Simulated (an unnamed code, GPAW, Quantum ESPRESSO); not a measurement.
# Bands by layer and vacuum level of monolayer T-TiS2, part 3 of 7

Wanted: the bands by layer, the work function or ionisation potential, and valence spectra of monolayer T-TiS2.

unnamed code, Quantum ESPRESSO 7.5 and GPAW 26.7.0; DFT, LDA, plane-wave PAW, default files, scalar-relativistic (the session's first sound run).

So far, gap on the k-mesh (eV): step 3 (relaxation) 0.119.

### Step 4. Layer-resolved bands, DOS and potential (continued)

Window up to 5.9 eV. Shell moments, by row:

```csv
element,shell,occupied states an atom,centre of occupied part (eV),rms width of occupied part (eV),centre up to the window's top (eV),rms width up to the window's top (eV)
S,3s,1.777,-11.55,2.312,-10.74,4.067
S,3p,4.435,-2.877,1.46,-1.696,2.638
Ti,4s,0.5896,-9.164,4.393,-7.545,5.856
Ti,4p*,0.2262,-4.061,3.243,1.896,4.311
Ti,3d,2.771,-3.812,2.766,0.3036,3.142
```

The spectra weight each projected shell by its atomic cross section (Dirac–Hartree–Slater) and angular factor, for linear light with the analyser at 30° from the polarisation. Broadening, on top of any smearing of the DOS itself: a Gaussian of 0.6 eV and a Lorentzian of 0.05 eV plus 0.05 times the binding energy (full widths), Fermi edge at 20 K. Each atom is damped by exp[−depth/(λ cos θ)], θ = 60° from the normal, λ from the universal curve. Curves are cut 10 eV under the photon energy, above any shell that the free atom's threshold puts out of reach, or at the lower edge of the window: 10.9 eV at 21.2 eV, 15.4 eV at 150 eV, 15.4 eV at 1486.7 eV and 15.4 eV at 5950 eV. A star in tables and legends marks shells that hold the states left over by the projection (0.9 % of the filled ones), a stand-in for orbitals that the files don't project on. Dipole terms alone, which is rough above 3 keV; no background, satellites or final-state effects.

Share of each shell in the spectrum's area (%), by photon energy:

```csv
shell,21.2 eV,150 eV,1486.7 eV,5950 eV
S 3s,0.0,20.9,63.3,86.0
S 3p,74.9,49.4,31.1,9.4
Ti 4s,0.2,0.6,2.4,4.2
Ti 3d,24.9,29.0,3.0,0.3
```

Cross sections used, in Mb an electron:

```csv
shell,21.2 eV,150 eV,1486.7 eV,5950 eV
S 3s,-,0.067,9.8e-4,3.4e-5
S 3p,1.1,0.071,2.5e-4,2.5e-6
Ti 4s,0.081,0.013,2.3e-4,1.0e-5
Ti 3d,2.5,0.16,9.2e-5,3.0e-7
```

Regions along c: top from 9.9 to 14.3 Å, middle from 8.3 to 9.5 Å.

States with weight above 0.08 nearest the zero at K of the zone, within the window kept, -5.3 to 3.3 eV (levels that the program groups as degenerate share a row):

```csv
E (eV),"weight, total","weight, top","weight, middle"
-4.27,1.00,0.50,0.24
-4.10,1.00,0.33,0.12
-2.58,1.00,0.39,0.06
-2.33,1.00,0.06,0.33
-2.33,1.00,0.47,0.33
0.95,1.00,0.04,0.71
1.62,1.00,0.08,0.74
1.62,1.00,0.07,0.74
3.32,1.00,0.06,0.59
3.32,1.00,0.22,0.59
```

States with weight above 0.08 nearest the zero at Γ of the zone, within the window kept, -5.3 to 3.3 eV (levels that the program groups as degenerate share a row):

```csv
E (eV),"weight, total","weight, top","weight, middle"
-4.61,1.00,0.25,0.38
-2.99,2.00,0.34,0.89
-1.29,1.00,0.30,0.17
0.00,2.00,0.74,0.12
0.35,2.00,0.10,1.44
1.18,1.00,0.16,0.45
```

States with weight above 0.08 nearest the zero at M of the zone, within the window kept, -5.3 to 3.3 eV (levels that the program groups as degenerate share a row):

```csv
E (eV),"weight, total","weight, top","weight, middle"
-5.32,1.00,0.28,0.22
-4.05,1.00,0.34,0.14
-2.83,1.00,0.23,0.29
-2.81,1.00,0.25,0.36
-1.84,1.00,0.32,0.21
-1.49,1.00,0.33,0.13
0.12,1.00,0.15,0.49
1.40,1.00,0.01,0.91
1.76,1.00,0.03,0.81
```

The largest force component on a free atom is 0.084 eV/Å. The relaxation held a dispersion term that this run leaves out, so the two needn't agree; the term doesn't enter the levels.

### Step 5. Quantum ESPRESSO: self-consistent run

This step: DFT, LDA, plane waves, ultrasoft GBRV pseudopotentials, scalar-relativistic (Quantum ESPRESSO 7.5).

The main run's cell is run in Quantum ESPRESSO, with other potentials, to see which digits hang on the program.

scf.in reads:

```
&control
  calculation = 'scf'
  prefix = 'pes'
  outdir = './tmp'
  pseudo_dir = './pp'
  tprnfor = .true.
/
&system
  ibrav = 0
  nat = 3
  ntyp = 2
  ecutwfc = 40.0
  ecutrho = 200.0
  occupations = 'smearing'
  nbnd = 20
  smearing = 'fd'
  degauss = 0.00367
/
&electrons
  conv_thr = 3e-09
  mixing_beta = 0.3
  electron_maxstep = 120
  mixing_mode = 'local-TF'
/
ATOMIC_SPECIES
S 32.0600 s_lda_v1.4.uspp.F.UPF
Ti 47.8670 ti_lda_v1.4.uspp.F.UPF
CELL_PARAMETERS angstrom
 3.420530109 -0.000000000 0.000000000
 -1.710265054 2.962265969 0.000000000
 0.000000000 0.000000000 17.829295546
ATOMIC_POSITIONS crystal
S 0.333333333 0.666666667 0.576513825
Ti 0.000000000 -0.000000000 0.499952070
S 0.666666667 0.333333333 0.423422602
K_POINTS automatic
12 12 1 0 0 0
```

The run is started by

```
OMP_NUM_THREADS=1 mpirun -n 8 pw.x -nk 8 -in scf.in > scf.out
```

Numbers of over 12 decimals in the logs are rounded to 6 here.

What it wrote:

```text
Program PWSCF v.7.5 starts

     This program is part of the open-source Quantum ESPRESSO suite
     for quantum simulation of materials; please cite
         "P. Giannozzi et al., J. Phys.:Condens. Matter 21 395502 (2009);
         "P. Giannozzi et al., J. Phys.:Condens. Matter 29 465901 (2017);
         "P. Giannozzi et al., J. Chem. Phys. 152 154105 (2020);
          URL
     in publications or presentations arising from this work. More details at

     Parallel version (MPI & OpenMP), running on       8 processor cores
     Number of MPI processes:                 8
     Threads/MPI process:                     1

     MPI processes distributed on     1 nodes
     2982 MiB available memory on the printing compute node when the environment starts

     Current dimensions of program PWSCF are:
     Max number of different atomic species (ntypx) = 10
     Max number of k-points (npk) =  40000
     Max angular momentum in pseudopotentials (lmaxx) =  4
     Message from routine setup:
     using ibrav=0 with symmetry is DISCOURAGED, use correct ibrav instead

     K-points division:     npool     =       8
     Subspace diagonalization in iterative solution of the eigenvalue problem:
     a serial algorithm will be used

     G-vector sticks info
     --------------------
     sticks:   dense  smooth     PW     G-vecs:    dense   smooth      PW
     Sum         583     463    139                58297    41565    6933

     Using Slab Decomposition

     bravais-lattice index     =            0
     lattice parameter (alat)  =       6.4639  a.u.
     unit-cell volume          =    1219.1250 (a.u.)^3
     number of atoms/cell      =            3
     number of atomic types    =            2
     number of electrons       =        24.00
     number of Kohn-Sham states=           20
     kinetic-energy cutoff     =      40.0000  Ry
     charge density cutoff     =     200.0000  Ry
     scf convergence threshold =      3.0E-09
     mixing beta               =       0.3000
     number of iterations used =            8  local-TF  mixing
     Exchange-correlation=  SLA  PZ   NOGX NOGC
                           (   1   1   0   0   0   0   0)

     celldm(1)=   6.463865  celldm(2)=   0.000000  celldm(3)=   0.000000
     celldm(4)=   0.000000  celldm(5)=   0.000000  celldm(6)=   0.000000

     crystal axes: (cart. coord. in units of alat)
               a(1) = (   1.000000  -0.000000   0.000000 )
               a(2) = (  -0.500000   0.866025   0.000000 )
               a(3) = (   0.000000   0.000000   5.212436 )

     reciprocal axes: (cart. coord. in units 2 pi/alat)
               b(1) = (  1.000000  0.577350 -0.000000 )
               b(2) = (  0.000000  1.154701 -0.000000 )
               b(3) = ( -0.000000 -0.000000  0.191849 )

     PseudoPot. # 1 for S  read from file:
     ./pp/s_lda_v1.4.uspp.F.UPF
     Pseudo is Ultrasoft + core correction, Zval =  6.0
     Generated by new atomic code, or converted to UPF format
     Using radial grid of  907 points,  6 beta functions with:
                l(1) =   0
                l(2) =   0
                l(3) =   1
                l(4) =   1
                l(5) =   2
                l(6) =   2
     Q(r) pseudized with  8 coefficients,  rinner =    1.300   1.300   1.300
                                                       1.300   1.300

     PseudoPot. # 2 for Ti read from file:
     ./pp/ti_lda_v1.4.uspp.F.UPF
     Pseudo is Ultrasoft + core correction, Zval = 12.0
     Generated by new atomic code, or converted to UPF format
     Using radial grid of  851 points,  6 beta functions with:
                l(1) =   0
                l(2) =   0
                l(3) =   1
                l(4) =   1
                l(5) =   2
                l(6) =   2
     Q(r) pseudized with  6 coefficients,  rinner =    1.000   1.000   1.000
                                                       1.000   1.000

     atomic species   valence    mass     pseudopotential
     S                 6.00    32.06000     S ( 1.00)
     Ti               12.00    47.86700     Ti( 1.00)

      6 Sym. Ops. (no inversion) found

   Cartesian axes

     site n.     atom                  positions (alat units)
         1        S      tau(   1) = (  -0.0000000   0.5773503   3.0050416  )
         2        Ti     tau(   2) = (   0.0000000   0.0000000   2.6059684  )
         3        S      tau(   3) = (   0.5000000   0.2886751   2.2070634  )

     number of k points=    19  Fermi-Dirac smearing, width (Ry)=  0.0037
                       cart. coord. in units 2pi/alat
        k(    1) = (   0.0000000   0.0000000   0.0000000), wk =   0.0138889
        k(    2) = (   0.0000000   0.0962250   0.0000000), wk =   0.0833333
        k(    3) = (   0.0000000   0.1924501   0.0000000), wk =   0.0833333
        k(    4) = (   0.0000000   0.2886751   0.0000000), wk =   0.0833333
        k(    5) = (   0.0000000   0.3849002   0.0000000), wk =   0.0833333
        k(    6) = (   0.0000000   0.4811252   0.0000000), wk =   0.0833333
        k(    7) = (   0.0000000  -0.5773503   0.0000000), wk =   0.0416667
        k(    8) = (   0.0833333   0.1443376   0.0000000), wk =   0.0833333
        k(    9) = (   0.0833333   0.2405626   0.0000000), wk =   0.1666667
        k(   10) = (   0.0833333   0.3367877   0.0000000), wk =   0.1666667
        k(   11) = (   0.0833333   0.4330127   0.0000000), wk =   0.1666667
        k(   12) = (   0.0833333   0.5292377   0.0000000), wk =   0.1666667
        k(   13) = (   0.1666667   0.2886751   0.0000000), wk =   0.0833333
        k(   14) = (   0.1666667   0.3849002   0.0000000), wk =   0.1666667
        k(   15) = (   0.1666667   0.4811252   0.0000000), wk =   0.1666667
        k(   16) = (   0.1666667   0.5773503   0.0000000), wk =   0.0833333
        k(   17) = (   0.2500000   0.4330127   0.0000000), wk =   0.0833333
        k(   18) = (   0.2500000   0.5292377   0.0000000), wk =   0.1666667
        k(   19) = (   0.3333333   0.5773503   0.0000000), wk =   0.0277778

     Dense  grid:    58297 G-vectors     FFT dimensions: (  30,  30, 160)

     Smooth grid:    41565 G-vectors     FFT dimensions: (  27,  27, 135)

     Check: negative core charge=   -0.000001

     Initial potential from superposition of free atoms

     starting charge      22.9999, renormalised to      24.0000

     negative rho (up, down):  3.823E-03 0.000E+00
     Starting wfcs are   18 randomized atomic wfcs +    2 random wfcs

[...]
total energy              =    -167.70597383 Ry
     estimated scf accuracy    <       0.00060276 Ry

     iteration # 11     ecut=    40.00 Ry     beta= 0.30
     Davidson diagonalization with overlap
     ethr =  1.92E-06,  avg # of iterations =  2.3

     negative rho (up, down):  3.739E-03 0.000E+00

     total energy              =    -167.70606848 Ry
     estimated scf accuracy    <       0.00004593 Ry

     iteration # 12     ecut=    40.00 Ry     beta= 0.30
     Davidson diagonalization with overlap
     ethr =  1.91E-07,  avg # of iterations =  4.2

     negative rho (up, down):  3.732E-03 0.000E+00

     total energy              =    -167.70606716 Ry
     estimated scf accuracy    <       0.00001263 Ry

     iteration # 13     ecut=    40.00 Ry     beta= 0.30
     Davidson diagonalization with overlap
     ethr =  5.26E-08,  avg # of iterations =  1.1

     negative rho (up, down):  3.730E-03 0.000E+00

     total energy              =    -167.70606865 Ry
     estimated scf accuracy    <       0.00000030 Ry

     iteration # 14     ecut=    40.00 Ry     beta= 0.30
     Davidson diagonalization with overlap
     ethr =  1.25E-09,  avg # of iterations =  4.1

     negative rho (up, down):  3.750E-03 0.000E+00

     total energy              =    -167.70606890 Ry
     estimated scf accuracy    <       0.00000005 Ry

     iteration # 15     ecut=    40.00 Ry     beta= 0.30
     Davidson diagonalization with overlap
     ethr =  2.18E-10,  avg # of iterations =  1.9

     negative rho (up, down):  3.753E-03 0.000E+00

     total energy              =    -167.70606892 Ry
     estimated scf accuracy    <          4.8E-09 Ry

     iteration # 16     ecut=    40.00 Ry     beta= 0.30
     Davidson diagonalization with overlap
     ethr =  1.99E-11,  avg # of iterations =  4.0

     negative rho (up, down):  3.754E-03 0.000E+00

     total energy              =    -167.70606892 Ry
     estimated scf accuracy    <          4.1E-09 Ry

     iteration # 17     ecut=    40.00 Ry     beta= 0.30
     Davidson diagonalization with overlap
     ethr =  1.71E-11,  avg # of iterations =  1.6

     negative rho (up, down):  3.756E-03 0.000E+00

     End of self-consistent calculation

          k = 0.0000 0.0000 0.0000 (  5263 PWs)   bands (ev):

   -58.7207 -35.2841 -35.2235 -35.2235 -15.2807 -13.8778  -6.3077  -4.6882
    -4.6882  -2.9874  -1.6982  -1.6982  -1.3381  -1.3381  -0.5099   2.1542
     2.1542   3.4267   3.8153   4.2820

          k = 0.0000 0.0962 0.0000 (  5253 PWs)   bands (ev):

   -58.7199 -35.2823 -35.2328 -35.2256 -15.1978 -13.8572  -6.2153  -4.9180
    -4.6531  -2.7832  -2.4233  -2.1341  -1.1260  -0.9153  -0.3658   1.8167
     2.0752   3.5685   3.9432   4.4438

          k = 0.0000 0.1925 0.0000 (  5255 PWs)   bands (ev):

   -58.7176 -35.2774 -35.2580 -35.2313 -14.9610 -13.8005  -5.9539  -5.3484
    -4.5663  -3.5441  -2.6359  -2.5067  -1.1602  -0.4751  -0.1153   1.3383
     1.9341   3.9458   4.2930   4.8528

          k = 0.0000 0.2887 0.0000 (  5233 PWs)   bands (ev):

   -58.7144 -35.2926 -35.2704 -35.2390 -14.6077 -13.7220  -5.7875  -5.5533
    -4.6229  -4.4820  -2.9974  -2.5738  -1.3122  -0.2480   0.0477   1.3151
     1.8908   4.4798   4.7648   5.3754

          k = 0.0000 0.3849 0.0000 (  5209 PWs)   bands (ev):

   -58.7112 -35.3266 -35.2636 -35.2468 -14.2093 -13.6411  -6.2252  -5.5791
    -4.9142  -4.4632  -3.1674  -2.9985  -1.4457  -0.2192   0.1046   1.7546
     1.9685   4.6180   5.3947   5.7946

          k = 0.0000 0.4811 0.0000 (  5180 PWs)   bands (ev):

   -58.7089 -35.3514 -35.2587 -35.2525 -13.8822 -13.5744  -6.7774  -5.7413
    -4.6043  -4.5008  -3.4110  -3.1936  -1.5371  -0.2637   0.0900   2.0664
     2.2561   4.4666   5.1542   6.2086

          k = 0.0000-0.5774 0.0000 (  5178 PWs)   bands (ev):

   -58.7081 -35.3605 -35.2568 -35.2545 -13.7584 -13.5418  -7.0154  -5.7514
    -4.5244  -4.5062  -3.5381  -3.1857  -1.5763  -0.2878   0.0657   2.1064
     2.4666   4.5237   4.8099   6.1805

          k = 0.0833 0.1443 0.0000 (  5249 PWs)   bands (ev):

   -58.7183 -35.2789 -35.2496 -35.2299 -15.0379 -13.8185  -6.0372  -5.2252
    -4.6074  -3.1383  -2.6625  -2.5517  -0.9934  -0.6731  -0.1660   1.5129
     1.8636   3.8286   4.1820   4.7324

          k = 0.0833 0.2406 0.0000 (  5248 PWs)   bands (ev):

[...]
1.6809   4.2976   4.6093   5.2128

          k = 0.0833 0.3368 0.0000 (  5222 PWs)   bands (ev):

[...]
1.8503   4.8349   5.1061   5.7746

          k = 0.0833 0.4330 0.0000 (  5191 PWs)   bands (ev):

[...]
2.1743   4.7974   5.7544   5.8875

          k = 0.0833 0.5292 0.0000 (  5181 PWs)   bands (ev):

[...]
2.3871   4.8010   5.1688   6.4254

          k = 0.1667 0.2887 0.0000 (  5233 PWs)   bands (ev):

[...]
1.7502   4.8531   5.0516   5.7421

          k = 0.1667 0.3849 0.0000 (  5186 PWs)   bands (ev):

[...]
2.1088   5.2839   5.5974   6.3424

          k = 0.1667 0.4811 0.0000 (  5174 PWs)   bands (ev):

[...]
2.2617   5.2970   5.9881   6.4352

          k = 0.1667 0.5774 0.0000 (  5196 PWs)   bands (ev):

   -58.7073 -35.3485 -35.2763 -35.2554 -13.6514 -13.5272  -6.7082  -5.8315
    -4.7105  -4.5163  -4.0070  -3.6441  -0.9875  -0.1897  -0.0350   1.5367
     2.2419   5.5314   5.5418   6.9149

          k = 0.2500 0.4330 0.0000 (  5179 PWs)   bands (ev):

   -58.7081 -35.3340 -35.2813 -35.2568 -13.7603 -13.5613  -6.1389  -5.9939
    -4.9153  -4.4047  -4.3777  -3.4122  -0.7331  -0.1750  -0.1261   1.2220
     2.2022   5.6600   5.9583   6.8752

          k = 0.2500 0.5292 0.0000 (  5198 PWs)   bands (ev):

   -58.7069 -35.3351 -35.2954 -35.2545 -13.5820 -13.5254  -6.3236  -5.9300
    -5.2604  -4.4127  -4.1144  -3.7760  -0.7648  -0.1131  -0.0926   1.3809
     2.0199   5.9005   6.1624   6.7193

          k = 0.3333 0.5774 0.0000 (  5208 PWs)   bands (ev):

   -58.7065 -35.3181 -35.3180 -35.2537 -13.5153 -13.5136  -5.9687  -5.9673
    -5.8017  -4.2786  -4.0301  -4.0298  -0.7420  -0.0715  -0.0711   1.6313
     1.6318   6.0065   6.6725   6.6740

     the Fermi energy is    -1.6763 ev

!    total energy              =    -167.70606892 Ry
     estimated scf accuracy    <          2.0E-10 Ry
     smearing contrib. (-TS)   =      -0.00021814 Ry
     internal energy E=F+TS    =    -167.70585078 Ry

     The total energy is F=E-TS. E is the sum of the following terms:
     one-electron contribution =    -746.44548560 Ry
     hartree contribution      =     372.96249974 Ry
     xc contribution           =     -34.65474234 Ry
     ewald contribution        =     240.43187742 Ry

     convergence has been achieved in  17 iterations

     negative rho (up, down):  3.756E-03 0.000E+00

     Forces acting on atoms (cartesian axes, Ry/au):

     atom    1 type  1   force =     0.00000000    0.00000000    0.00348097
     atom    2 type  2   force =     0.00000000    0.00000000    0.00014645
     atom    3 type  1   force =     0.00000000    0.00000000   -0.00362742

     Total force =     0.005030     Total SCF correction =     0.000037

     XML data file, charge density, pseudopotentials, collected wavefunctions

     Called by init_run:

     Called by electrons:

     Called by c_bands:

     Called by *egterg:

     Called by h_psi:

     General routines

     Parallel routines

=------------------------------------------------------------------------------=
   JOB DONE.
=------------------------------------------------------------------------------=
```

Hardware: 8 MPI ranks of Arm Neoverse N1, shared host.

This step gave:

```yaml
free_energy: -2281.7573 eV
gap_on_the_k_mesh: 0.1219 eV
```

### Step 6. Quantum ESPRESSO: planar potential

pp.x writes the bare plus Hartree potential and average.x takes its planar mean, whose flat part in the vacuum is the vacuum level.

pp.in reads:

```
&inputpp
  prefix = 'pes'
  outdir = './tmp'
  filplot = 'v.dat'
  plot_num = 11
/
```

average.in reads:

```
1
v.dat
1.0
400
3
3.779
```

The run is started by

```
OMP_NUM_THREADS=1 pp.x -in pp.in > pp.out
OMP_NUM_THREADS=1 average.x < average.in > average.out
```

What it wrote:

```text
[banner, memory and clock lines left out]
Program POST-PROC v.7.5 starts

          URL

     ./tmp/pes.save/

     IMPORTANT: XC functional enforced from input :
     Exchange-correlation= PZ
                           (   1   1   0   0   0   0   0)
     Any further DFT definition will be discarded
     Please, verify this is what you really want

     G-vector sticks info

     Check: negative core charge=   -0.000001

     negative rho (up, down):  3.756E-03 0.000E+00

     Calling punch_plot, plot_num =  11
     Writing data to file  v.dat
     Message from routine chdens:
     namelist plot not found or invalid, exiting
```

Numbers from this step:

| Property | Result |
| --- | --- |
| ionisation potential, upper face | 6.009 eV |
| upper vacuum level less the lowest empty level (Kohn–Sham affinity) | 5.887 eV |
| ionisation potential, lower face | 6.009 eV |

From the valence-band maximum. Table of planar mean, electrostatic potential by z:

```csv
z (Å),"planar mean, electrostatic potential (eV)"
0,6.01
1,6.01
2,6.01
3,6.01
4,6.01
5,5.99
6,5.67
7,-1.68
8,-7.59
9,-13.7
10,-9.84
11,1.43
12,5.82
13,6.00
14,6.01
15,6.01
16,6.01
17,6.01
```

(Continued in part 4 of 7.)

[Logs are printed without paths, hosts, clocks, repeated set-up lines and the standing remarks that a program may print on its own settings, such as how far it seeks lower states.]

[Hosts, paths, dates, database ids (printed as entryN), source tags and the programs' standing remarks are cut or masked in the printed files.]

[Maps of the electrostatic potential energy from the unnamed code leave out the sawtooth potential of an applied field or a dipole correction, so their vacuum need not be flat; work functions include it.]
